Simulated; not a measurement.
# GaCuSe2 (I-42d): band gap by G0W0 on PBE, part 2 of 2

Wanted: the fundamental gap of GaCuSe2 (I-42d) with a many-body correction, and what it costs.

PBE, then G0W0 on it, plane waves, PAW. Known limits of the many-body steps: not at the basis limit; mesh may overstate the screening; d shell near the gap, gap tends to lie low; no spin-orbit coupling; coarse k mesh.

So far. Step 2 (Bands along the symmetry lines): The gap is direct, at Γ. Step 3 (One-shot GW): The gap on the mesh goes from 0.23 eV to 0.66 eV, a correction of +0.43 eV. Between the two edge states, bare exchange in place of the xc potential would open the gap by 8.64 eV, and correlation takes back 8.21 eV.

In doubt: one-shot GW on d or f shells is unsure (step 3), so the values of those runs are not to be relied on.

## Step 3: One-shot GW (continued)

Level of this step: G0W0 on PBE, plane waves, PAW; PAW set soft_1.

Limits: finite bands, cutoff and mesh; mesh may overstate the screening; d shell near the gap, gap tends to lie low; no spin-orbit coupling; coarse k mesh. v1 is the top filled band, c1 the lowest empty one. Levels before and after the correction, in eV, zero at the valence-band top of each column:

|  | conduction bottom | valence top |
| --- | --- | --- |
| Kohn-Sham | 0.23 | 0.00 |
| G0W0 | 0.66 | 0.00 |

|  | level | occupation | energy (eV) |
| --- | --- | --- | --- |
| Kohn-Sham | Γ v2 | 2 | -0.128 |
| Kohn-Sham | Γ v1 | 2 | 0.000 |
| Kohn-Sham | Γ c1 | 0 | 0.232 |
| Kohn-Sham | Γ c2 | 0 | 1.905 |
| G0W0 | Γ v2 | 2 | -0.132 |
| G0W0 | Γ v1 | 2 | 0.000 |
| G0W0 | Γ c1 | 0 | 0.663 |
| G0W0 | Γ c2 | 0 | 2.180 |

The parts of the quasiparticle energy at the two band edges (eV; QP = start + Σx + Σc − Vxc):

| run | edge | start | Σx | Σc | Vxc | Z | QP |
| --- | --- | --- | --- | --- | --- | --- | --- |
| G0W0 | valence top | 8.54 | -31.69 | 4.58 | -26.75 | 0.67 | 8.18 |
| G0W0 | conduction bottom | 8.77 | -11.19 | -3.63 | -14.89 | 0.73 | 8.84 |

## Step 4: What spin-orbit coupling does to the gap

The many-body steps leave out spin-orbit coupling, so its effect is taken from a two-component run, with twice the bands.

This step: DFT, PBE with spin-orbit coupling, plane waves, PAW; PAW set soft_1.

The input, input.yaml:

```yaml
crystal:
  lattice:
    - [-2.80955, 2.80955, 5.513]
    - [2.80955, -2.80955, 5.513]
    - [2.80955, 2.80955, -5.513]
  atoms:
    - { symbol: Ga, position: [0.5, 0.5, 0.0] }
    - { symbol: Ga, position: [0.25, 0.75, 0.5] }
    - { symbol: Cu, position: [0.0, 0.0, 0.0] }
    - { symbol: Cu, position: [0.75, 0.25, 0.5] }
    - { symbol: Se, position: [0.375, 0.37562, 0.50062] }
    - { symbol: Se, position: [0.62438, 0.125, 0.99938] }
    - { symbol: Se, position: [0.875, 0.87438, 0.49938] }
    - { symbol: Se, position: [0.12562, 0.625, 0.00062] }
kpoints:
  mp_grid: { grid: [6, 6, 6] }
  band_path:
    path:
      - [0.0, 0.0, 0.0]
      - [0.0, 0.0, 0.5]
      - [0.25, 0.25, 0.25]
      - [0.0, 0.5, 0.0]
      - [0.5, 0.5, -0.5]
      - [0.31492883, 0.68507117, -0.31492883]
      - [-0.31492883, 0.31492883, 0.31492883]
      - [-0.12985765, 0.12985765, 0.5]
    npoints: 1
hamiltonian:
  xc: pbe
  pseudopotentials: { kind: paw_fr, paw: { folder: soft_1 } }
scf:
  occupations: { method: fermi_dirac, width: 0.02 }
  n_extra_bands: 12
magnetization:
  noncollinear: true
  spin_orbit: true
output:
  eigenvalues: true
  forces: true
  stress: true
```

On the command line:

```bash
$ dft run input.yaml --threads 24 --pin off --max-ram 110592MiB --backend cuda --events-out ev --progress --plain --runs-dir out --devices 1 --max-vram 157GiB
```

Numbers of over 12 decimals in the logs are rounded to 6 here.

What it wrote:

```text
[...]
GPUs: using 1 of 1 available (devices: 1).
[...]
non-collinear run that drives no moment, with spin-orbit: no starting moment large enough to seed its density (crystal.atoms[].spin), no starting occupations that ask for one, no magnetisation constraint and no magnetic field, so the semilocal B_xc is pinned to zero
concurrent solve slots: 15 of 24 are kept, ahead of what memory takes: no pass of the eigensolver takes more rounds on 15
[...]
Crystal: 8 atoms, lattice volume = 174.069 Å³
Basis set: ecut = 420 eV, 3451 PW (Γ), exchange–correlation on 96×96×96 points (8 copies of the dense FFT grid, shifted against one another)
Bands: 140, of which v1, the nominal top of the filled ones, is band 128 counted from 1 (127 counted from 0)
Symmetry: 8 space group operations + 8 with time reversal
[...]
k-points: 30 of 216 (time reversal used)
Projection manifold: j_resolved (fully-relativistic pseudo-atomic orbitals)
[...]
SCF iter   1: F=—  HF=-42699.174920 eV  |F-HF|=—  |Δ(HF+E_count)|=         —  Δρ=5.71e-2  dr2=4.13e0  dr2_m=0.00e0 (ungated)  ethr=3.10e-3  |M|=0.00e0 ∫|m|=0.00e0 μB  |m|>n=0.0e0 m-floor=0.0e0 τ_xc=0.0e0  β_m=0.30  ⟨swp⟩=6.3  Hψ=19015  notcnv=0
[...]
spin=Noncollinear: Resta preconditioning applied to the charge; magnetization (m_x, m_y, m_z) channels mix plain (no charge-response kernel on spin).
SCF iter   2: F=—  HF=-42698.426315 eV  |F-HF|=—  |Δ(HF+E_count)|=   7.49e-1  Δρ=3.41e-2  dr2=1.32e0  dr2_m=0.00e0 (ungated)  ethr=3.10e-3  |M|=0.00e0 ∫|m|=0.00e0 μB  |m|>n=0.0e0 m-floor=0.0e0 τ_xc=0.0e0  β_m=0.41  ⟨swp⟩=2.0  Hψ=5898  notcnv=0  defer=192
[...]
SCF iter   4: F=—  HF=-42698.051674 eV  |F-HF|=—  |Δ(HF+E_count)|=   1.04e-1  Δρ=1.16e-2  dr2=1.47e-1  dr2_m=0.00e0 (ungated)  ethr=3.96e-4  |M|=0.00e0 ∫|m|=0.00e0 μB  |m|>n=0.0e0 m-floor=0.0e0 τ_xc=0.0e0  β_m=0.66  ⟨swp⟩=2.8  Hψ=5701  notcnv=0  defer=192
[...]
SCF 1 converged in 12 iterations: F = -42698.050666 eV  dr2 = 2.54e-8
[...]
SCF converged after 12 iterations
[...]
```

Elapsed: 2.9 s, on 1 × NVIDIA GB200 with 24 threads of Arm Neoverse V2, shared host; peak memory 1.6 GiB; 16 s of CPU time.

This step gave:

```yaml
pressure: 2.859 GPa
gap: 0.2018 eV
valence_top_at: Γ
conduction_bottom_at: Γ
least_direct_gap: 0.2018 eV
```

The gap stands −0.03 eV against PBE.

With spin-orbit coupling the PBE gap goes from 0.234 eV to 0.202 eV, a change of −0.032 eV, read at the same corners and edge points and on the mesh. Added to the G0W0 gap, 0.663 eV, it gives 0.631 eV.

## Step 5: What came out

```
PBE gap                    : 0.23 eV, direct
G0W0 gap on the mesh       : 0.66 eV, from k = Γ to k = Γ
with the spin-orbit change : 0.63 eV
GW settings                : 4×4×4 mesh, 954 empty bands, screening to 180 eV, PAW set soft_1 files
known limits               : not at the basis limit; mesh may overstate the screening; d shell near the gap, gap tends to lie low; coarse k mesh
```

G0W0 changes the gap by +0.43 eV, from 0.23 eV to 0.66 eV on the mesh: the valence edge shifts by −0.36 eV and the conduction edge by +0.07 eV on the run's own scale. Z is 0.67 and 0.73 at the edges. The GW step took 59 s, about 26 times the 2.2 s of the PBE step. The run is at finite bands, cutoff and mesh; with a second rung (507 bands and 108 eV gave 0.77 eV, 1018 bands and 180 eV 0.66 eV), a line in one over the bands estimates the limit at 0.55 eV on this mesh. Against experiment, by G0W0@PBE with the spin-orbit change: the gap of 0.63 eV lies −1.07 eV from the measured 1.7 eV (transport, 2018); the gap of 0.63 eV lies −1.09 eV from the measured 1.72 eV (transport, 2018). The step to the limit would move the fundamental gap by −0.11 eV. The calculation has static nuclei and no excitons; a measured gap holds zero-point and thermal motion, which mostly lowers it. The 4×4×4 mesh is coarse for this cell (its supercell is 27 Å along the shortest edge). The RPA ε∞ on it, from the PBE start, is 45.69 and 136.08; such meshes misread the long-range screening, most where the gap is narrow. The RPA ε∞ on this mesh reaches over 25; with a narrow direct gap a coarse mesh can overstate it, and the correction is then too small. A d shell, filled or nearly so, lies near the gap. One-shot GW converges very slowly in bands there, not always from below, and on a semilocal start the gap tends to come out low; starts rich in exact exchange can overshoot instead.

[Paths, hosts, dates, memory and timing lines, banners, echoed tables and standing remarks are left out of the program output.]

[Logs are printed without paths, hosts, clocks, repeated set-up lines and the standing remarks that a program may print on its own settings, such as how far it seeks lower states.]

[Runs of the session that timed out or met a known fault of the program may be left out.]

[Cells called generated may have been cut or substituted from an entry of the Crystallography Open Database or the Materials Project.]

[Hosts, paths, dates, database ids (printed as entryN), source tags and the programs' standing remarks are cut or masked in the printed files.]
